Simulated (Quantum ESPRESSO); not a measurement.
# Bands by layer and vacuum level of the (001) face of SrAlSi (slab Sr3Al4Si4)

How far below the vacuum do the levels of the (001) face of SrAlSi (slab Sr3Al4Si4) lie, and where along the normal do they sit?

Method: DFT, PBEsol, plane waves, ultrasoft GBRV pseudopotentials, scalar-relativistic, in Quantum ESPRESSO 7.5.

## 1. The starting structure

It takes space group P-6m2 (No. 187, hexagonal). The conventional cell has a = 4.250 Å, b = 4.250 Å, c = 4.779 Å, α = 90.00°, β = 90.00°, γ = 120.00°. Sr has 6 Si at 3.43 Å and 6 Al at 3.43 Å nearest. Nearest to Si lie 3 Al at 2.45 Å and 6 Sr at 3.43 Å. Nearest to Al lie 3 Si at 2.45 Å and 6 Sr at 3.43 Å. Farther neighbours are not listed.

## 2. The crystal that the slab is cut from

The crystal itself, as given and without relaxation, is the reference for what the surface changes.

scf.in reads:

```
&control
  calculation = 'scf'
  prefix = 'pes'
  outdir = './tmp'
  pseudo_dir = './pp'
  tprnfor = .true.
  tstress = .true.
/
&system
  ibrav = 0
  nat = 3
  ntyp = 3
  ecutwfc = 40.0
  ecutrho = 200.0
  occupations = 'smearing'
  nbnd = 13
  smearing = 'fd'
  degauss = 0.00367
/
&electrons
  conv_thr = 3e-09
  mixing_beta = 0.5
  electron_maxstep = 120
/
ATOMIC_SPECIES
Sr 87.6200 sr_pbesol_v1.uspp.F.UPF
Si 28.0850 si_pbesol_v1.uspp.F.UPF
Al 26.9815 al_pbesol_v1.uspp.F.UPF
CELL_PARAMETERS angstrom
 4.249780218 0.000000000 0.000000000
 -2.124890109 3.680417629 0.000000000
 0.000000000 0.000000000 4.779496090
ATOMIC_POSITIONS crystal
Sr 0.000000000 0.000000000 0.000000000
Si 0.333333333 0.666666667 0.500000000
Al 0.666666667 0.333333333 0.500000000
K_POINTS automatic
6 6 6 0 0 0
```

Started as:

```
> OMP_NUM_THREADS=1 mpirun -n 8 pw.x -nk 8 -in scf.in > scf.out
```

The program printed:

```text
Program PWSCF v.7.5 starts

     This program is part of the open-source Quantum ESPRESSO suite
     for quantum simulation of materials; please cite
         "P. Giannozzi et al., J. Phys.:Condens. Matter 21 395502 (2009);
         "P. Giannozzi et al., J. Phys.:Condens. Matter 29 465901 (2017);
         "P. Giannozzi et al., J. Chem. Phys. 152 154105 (2020);
          URL
     in publications or presentations arising from this work. More details at

     Parallel version (MPI & OpenMP), running on       8 processor cores
     Number of MPI processes:                 8
     Threads/MPI process:                     1

     MPI processes distributed on     1 nodes
     204382 MiB available memory on the printing compute node when the environment starts

     Current dimensions of program PWSCF are:
     Max number of different atomic species (ntypx) = 10
     Max number of k-points (npk) =  40000
     Max angular momentum in pseudopotentials (lmaxx) =  4
     Message from routine setup:
     using ibrav=0 with symmetry is DISCOURAGED, use correct ibrav instead

     K-points division:     npool     =       8
     Subspace diagonalization in iterative solution of the eigenvalue problem:
     a serial algorithm will be used

     G-vector sticks info
     --------------------
     sticks:   dense  smooth     PW     G-vecs:    dense   smooth      PW
     Sum         889     721    211                24089    17245    2869

     Using Slab Decomposition

     bravais-lattice index     =            0
     lattice parameter (alat)  =       8.0309  a.u.
     unit-cell volume          =     504.4781 (a.u.)^3
     number of atoms/cell      =            3
     number of atomic types    =            3
     number of electrons       =        17.00
     number of Kohn-Sham states=           13
     kinetic-energy cutoff     =      40.0000  Ry
     charge density cutoff     =     200.0000  Ry
     scf convergence threshold =      3.0E-09
     mixing beta               =       0.5000
     number of iterations used =            8  plain     mixing
     Exchange-correlation= SLA  PW   PSX  PSC
                           (   1   4  10   8   0   0   0)

     celldm(1)=   8.030921  celldm(2)=   0.000000  celldm(3)=   0.000000
     celldm(4)=   0.000000  celldm(5)=   0.000000  celldm(6)=   0.000000

     crystal axes: (cart. coord. in units of alat)
               a(1) = (   1.000000   0.000000   0.000000 )
               a(2) = (  -0.500000   0.866025   0.000000 )
               a(3) = (   0.000000   0.000000   1.124645 )

     reciprocal axes: (cart. coord. in units 2 pi/alat)
               b(1) = (  1.000000  0.577350 -0.000000 )
               b(2) = (  0.000000  1.154701  0.000000 )
               b(3) = (  0.000000 -0.000000  0.889169 )

     PseudoPot. # 1 for Sr read from file:
     ./pp/sr_pbesol_v1.uspp.F.UPF
     Pseudo is Ultrasoft + core correction, Zval = 10.0
     Generated by new atomic code, or converted to UPF format
     Using radial grid of  883 points,  6 beta functions with:
                l(1) =   0
                l(2) =   0
                l(3) =   1
                l(4) =   1
                l(5) =   2
                l(6) =   2
     Q(r) pseudized with  6 coefficients,  rinner =    1.400   1.400   1.400
                                                       1.400   1.400

     PseudoPot. # 2 for Si read from file:
     ./pp/si_pbesol_v1.uspp.F.UPF
     Pseudo is Ultrasoft + core correction, Zval =  4.0
     Generated by new atomic code, or converted to UPF format
     Using radial grid of  899 points,  6 beta functions with:
                l(1) =   0
                l(2) =   0
                l(3) =   1
                l(4) =   1
                l(5) =   2
                l(6) =   2
     Q(r) pseudized with  8 coefficients,  rinner =    0.900   0.900   0.900
                                                       0.900   0.900

     PseudoPot. # 3 for Al read from file:
     ./pp/al_pbesol_v1.uspp.F.UPF
     Pseudo is Ultrasoft + core correction, Zval =  3.0
     Generated by new atomic code, or converted to UPF format
     Using radial grid of  893 points,  3 beta functions with:
                l(1) =   0
                l(2) =   1
                l(3) =   2
     Q(r) pseudized with  8 coefficients,  rinner =    0.900   0.900   0.900
                                                       0.900   0.900

     atomic species   valence    mass     pseudopotential
     Sr               10.00    87.62000     Sr( 1.00)
     Si                4.00    28.08500     Si( 1.00)
     Al                3.00    26.98150     Al( 1.00)

     12 Sym. Ops. (no inversion) found

   Cartesian axes

     site n.     atom                  positions (alat units)
         1        Sr     tau(   1) = (   0.0000000   0.0000000   0.0000000  )
         2        Si     tau(   2) = (  -0.0000000   0.5773503   0.5623227  )
         3        Al     tau(   3) = (   0.5000000   0.2886751   0.5623227  )

     number of k points=    28  Fermi-Dirac smearing, width (Ry)=  0.0037
                       cart. coord. in units 2pi/alat
        k(    1) = (   0.0000000   0.0000000   0.0000000), wk =   0.0092593
        k(    2) = (   0.0000000   0.0000000   0.1481948), wk =   0.0185185
        k(    3) = (   0.0000000   0.0000000   0.2963897), wk =   0.0185185
        k(    4) = (   0.0000000   0.0000000  -0.4445845), wk =   0.0092593
        k(    5) = (   0.0000000   0.1924501   0.0000000), wk =   0.0555556
        k(    6) = (   0.0000000   0.1924501   0.1481948), wk =   0.1111111
        k(    7) = (   0.0000000   0.1924501   0.2963897), wk =   0.1111111
        k(    8) = (   0.0000000   0.1924501  -0.4445845), wk =   0.0555556
        k(    9) = (   0.0000000   0.3849002   0.0000000), wk =   0.0555556
        k(   10) = (   0.0000000   0.3849002   0.1481948), wk =   0.1111111
        k(   11) = (   0.0000000   0.3849002   0.2963897), wk =   0.1111111
        k(   12) = (   0.0000000   0.3849002  -0.4445845), wk =   0.0555556
        k(   13) = (   0.0000000  -0.5773503   0.0000000), wk =   0.0277778
        k(   14) = (   0.0000000  -0.5773503   0.1481948), wk =   0.0555556
        k(   15) = (   0.0000000  -0.5773503   0.2963897), wk =   0.0555556
        k(   16) = (   0.0000000  -0.5773503  -0.4445845), wk =   0.0277778
[...]
k(   21) = (   0.1666667   0.4811252   0.0000000), wk =   0.1111111
        k(   22) = (   0.1666667   0.4811252   0.1481948), wk =   0.2222222
        k(   23) = (   0.1666667   0.4811252   0.2963897), wk =   0.2222222
[...]
ethr =  3.50E-07,  avg # of iterations =  5.6

     negative rho (up, down):  6.634E-02 0.000E+00

     total cpu time spent up to now is        1.8 secs

     total energy              =     -86.37560422 Ry
     estimated scf accuracy    <       0.00000154 Ry

     iteration #  6     ecut=    40.00 Ry     beta= 0.50
     Davidson diagonalization with overlap
     ethr =  9.04E-09,  avg # of iterations =  3.7

     negative rho (up, down):  6.629E-02 0.000E+00

     total cpu time spent up to now is        2.1 secs

     total energy              =     -86.37560499 Ry
     estimated scf accuracy    <       0.00000012 Ry

     iteration #  7     ecut=    40.00 Ry     beta= 0.50
     Davidson diagonalization with overlap
     ethr =  7.17E-10,  avg # of iterations =  3.3

     negative rho (up, down):  6.629E-02 0.000E+00

     total cpu time spent up to now is        2.3 secs

     total energy              =     -86.37560501 Ry
     estimated scf accuracy    <       0.00000006 Ry

     iteration #  8     ecut=    40.00 Ry     beta= 0.50
     Davidson diagonalization with overlap
     ethr =  3.29E-10,  avg # of iterations =  2.0

     negative rho (up, down):  6.629E-02 0.000E+00

     total cpu time spent up to now is        2.5 secs

     End of self-consistent calculation

          k = 0.0000 0.0000 0.0000 (  2137 PWs)   bands (ev):

   -28.0546 -10.1733 -10.0299 -10.0299  -2.4959   5.4510   5.8991   5.8991
     6.7692   8.0808   9.6436   9.6436  11.4228

          k = 0.0000 0.0000 0.1482 (  2124 PWs)   bands (ev):

   -28.0542 -10.1952 -10.0287 -10.0287  -2.3673   4.4906   5.9751   5.9751
     7.7887   8.2679   9.1758   9.1758  11.0522

          k = 0.0000 0.0000 0.2964 (  2130 PWs)   bands (ev):

   -28.0535 -10.2384 -10.0263 -10.0263  -2.0834   3.4266   6.1451   6.1451
     8.4218   8.6596   8.6596   9.4249  10.1379

          k = 0.0000 0.0000-0.4446 (  2130 PWs)   bands (ev):

   -28.0531 -10.2596 -10.0251 -10.0251  -1.9235   2.9980   6.2414   6.2414
     8.4908   8.4908   8.6270   9.7440   9.7440

          k = 0.0000 0.1925 0.0000 (  2128 PWs)   bands (ev):

   -28.0518 -10.1642 -10.0828 -10.0414  -2.2049   4.3066   5.4848   5.6395
     7.1338   8.4817  10.0591  10.2314  10.7151

          k = 0.0000 0.1925 0.1482 (  2139 PWs)   bands (ev):

   -28.0514 -10.1845 -10.0804 -10.0401  -2.0964   4.3147   4.7713   5.6470
     7.6702   8.8798   9.7132   9.8913  10.3206

          k = 0.0000 0.1925 0.2964 (  2157 PWs)   bands (ev):

   -28.0507 -10.2240 -10.0761 -10.0375  -1.8613   3.7290   4.5420   5.6553
     8.0085   8.9809   9.4498   9.9246  10.5688

          k = 0.0000 0.1925-0.4446 (  2144 PWs)   bands (ev):

   -28.0504 -10.2433 -10.0740 -10.0362  -1.7322   3.3665   4.5925   5.6557
     8.3056   8.3890   9.5502  10.0965  10.5152

          k = 0.0000 0.3849 0.0000 (  2156 PWs)   bands (ev):

   -28.0461 -10.1851 -10.1460 -10.0643  -1.4140   2.3256   5.2381   5.6109
     6.9300   8.8841   9.2140  10.4086  10.6500

          k = 0.0000 0.3849 0.1482 (  2151 PWs)   bands (ev):

   -28.0457 -10.1822 -10.1614 -10.0628  -1.3612   2.3790   5.1718   5.2493
     7.0340   8.4025   9.6996  10.4026  11.4702

          k = 0.0000 0.3849 0.2964 (  2163 PWs)   bands (ev):

   -28.0451 -10.1956 -10.1727 -10.0597  -1.2561   2.5262   4.6369   5.0446
     7.0789   8.0101  10.6381  10.9697  11.5605

          k = 0.0000 0.3849-0.4446 (  2170 PWs)   bands (ev):

   -28.0448 -10.2108 -10.1696 -10.0582  -1.2040   2.6347   4.3352   4.9837
     6.9710   8.0953  11.0645  11.0688  11.4827

          k = 0.0000-0.5774 0.0000 (  2170 PWs)   bands (ev):

   -28.0432 -10.2346 -10.1369 -10.0757  -0.6971   1.1987   5.0731   5.7203
     6.6185   8.5798   9.8497  10.1854  10.4510

          k = 0.0000-0.5774 0.1482 (  2158 PWs)   bands (ev):

   -28.0429 -10.2301 -10.1514 -10.0740  -0.7111   1.2996   4.9830   5.6417
     6.7365   7.6435  10.4813  10.7124  11.1988

          k = 0.0000-0.5774 0.2964 (  2154 PWs)   bands (ev):

   -28.0423 -10.2209 -10.1803 -10.0708  -0.7455   1.5415   4.8171   5.4629
     6.2858   7.6295  11.2553  11.3682  11.8020

          k = 0.0000-0.5774-0.4446 (  2156 PWs)   bands (ev):

   -28.0419 -10.2163 -10.1946 -10.0692  -0.7655   1.6889   4.7402   5.3176
     5.9757   8.0261  10.8214  12.1164  12.2267

          k = 0.1667 0.2887 0.0000 (  2150 PWs)   bands (ev):

[...]
k = 0.1667 0.2887 0.1482 (  2156 PWs)   bands (ev):

[...]
k = 0.1667 0.2887 0.2964 (  2154 PWs)   bands (ev):

[...]
k = 0.1667 0.2887-0.4446 (  2160 PWs)   bands (ev):

[...]
k = 0.1667 0.4811 0.0000 (  2159 PWs)   bands (ev):

   -28.0432 -10.2083 -10.1369 -10.1030  -0.7939   1.6421   3.9253   5.8302
     7.9745   8.0378   9.6737  10.4042  11.2604

          k = 0.1667 0.4811 0.1482 (  2164 PWs)   bands (ev):

   -28.0429 -10.2043 -10.1514 -10.1009  -0.7862   1.6874   3.9706   5.6517
     7.2280   8.6777   9.9736  10.5684  11.6738

          k = 0.1667 0.4811 0.2964 (  2157 PWs)   bands (ev):

   -28.0423 -10.1963 -10.1801 -10.0966  -0.7760   1.7868   4.0991   5.3027
     6.6446   9.0431  10.4113  11.1727  11.7143

          k = 0.1667 0.4811-0.4446 (  2164 PWs)   bands (ev):

   -28.0419 -10.1947 -10.1919 -10.0945  -0.7734   1.8408   4.2047   5.0969
     6.4322   9.3114  10.1979  11.7127  11.7399

          k = 0.3333 0.5774 0.0000 (  2142 PWs)   bands (ev):

   -28.0418 -10.1722 -10.1704 -10.1323  -0.3698   1.4856   2.9858   6.1873
     7.1257   9.2130   9.7040  10.5197  12.1980

          k = 0.3333 0.5774 0.1482 (  2151 PWs)   bands (ev):

   -28.0415 -10.1686 -10.1674 -10.1460  -0.3862   1.4625   3.1510   5.9970
     6.8284   9.8708  10.2558  10.6774  11.1117

          k = 0.3333 0.5774 0.2964 (  2148 PWs)   bands (ev):

   -28.0408 -10.1732 -10.1614 -10.1613  -0.4194   1.4153   3.5218   5.7081
     6.4617   9.8062  11.2021  11.3336  11.3501

          k = 0.3333 0.5774-0.4446 (  2148 PWs)   bands (ev):

   -28.0405 -10.1867 -10.1583 -10.1577  -0.4362   1.3912   3.7350   5.5925
     6.3309   9.3039  11.2632  11.7411  12.3825

     the Fermi energy is     7.1601 ev

!    total energy              =     -86.37560502 Ry
     estimated scf accuracy    <          5.1E-10 Ry
     smearing contrib. (-TS)   =      -0.00092850 Ry
     internal energy E=F+TS    =     -86.37467652 Ry

     The total energy is F=E-TS. E is the sum of the following terms:
     one-electron contribution =     -13.83156479 Ry
     hartree contribution      =      12.51332488 Ry
     xc contribution           =     -26.60972100 Ry
     ewald contribution        =     -58.44671560 Ry

     convergence has been achieved in   8 iterations

     negative rho (up, down):  6.629E-02 0.000E+00

     Forces acting on atoms (cartesian axes, Ry/au):

     atom    1 type  1   force =    -0.00000000   -0.00000000    0.00000000
     atom    2 type  2   force =     0.00000000    0.00000000    0.00000000
     atom    3 type  3   force =    -0.00000000   -0.00000000    0.00000000

     Total force =     0.000000     Total SCF correction =     0.000000

     Computing stress (Cartesian axis) and pressure

     negative rho (up, down):  6.629E-02 0.000E+00
          total   stress  (Ry/bohr**3)                   (kbar)     P=      -14.54
  -0.00006605  -0.00000000   0.00000000           -9.72       -0.00        0.00
  -0.00000000  -0.00006605  -0.00000000           -0.00       -9.72       -0.00
   0.00000000  -0.00000000  -0.00016450            0.00       -0.00      -24.20

     XML data file, charge density, pseudopotentials, collected wavefunctions

     Called by init_run:

     Called by electrons:

     Called by c_bands:

     Called by *egterg:

     Called by h_psi:
                                        0.00s GPU  (     155 calls)

     General routines

     Parallel routines

=------------------------------------------------------------------------------=
   JOB DONE.
=------------------------------------------------------------------------------=
```

Wall time 3.3 s (8 MPI ranks of Arm Neoverse V2, shared host).

Numbers from this step:

```
free energy  : -1175.2000 eV
Fermi energy : 7.160 eV
pressure     : -1.454 GPa
```

The run ends at a pressure of -1.45 GPa.

(Part 1 of 6 ends here.)

[Logs are printed without paths, hosts, clocks, repeated set-up lines and the standing remarks that a program may print on its own settings, such as how far it seeks lower states.]

[Hosts, paths, dates, database ids (printed as entryN), source tags and the programs' standing remarks are cut or masked in the printed files.]

[Maps of the electrostatic potential energy from the unnamed code leave out the sawtooth potential of an applied field or a dipole correction, so their vacuum need not be flat; work functions include it.]
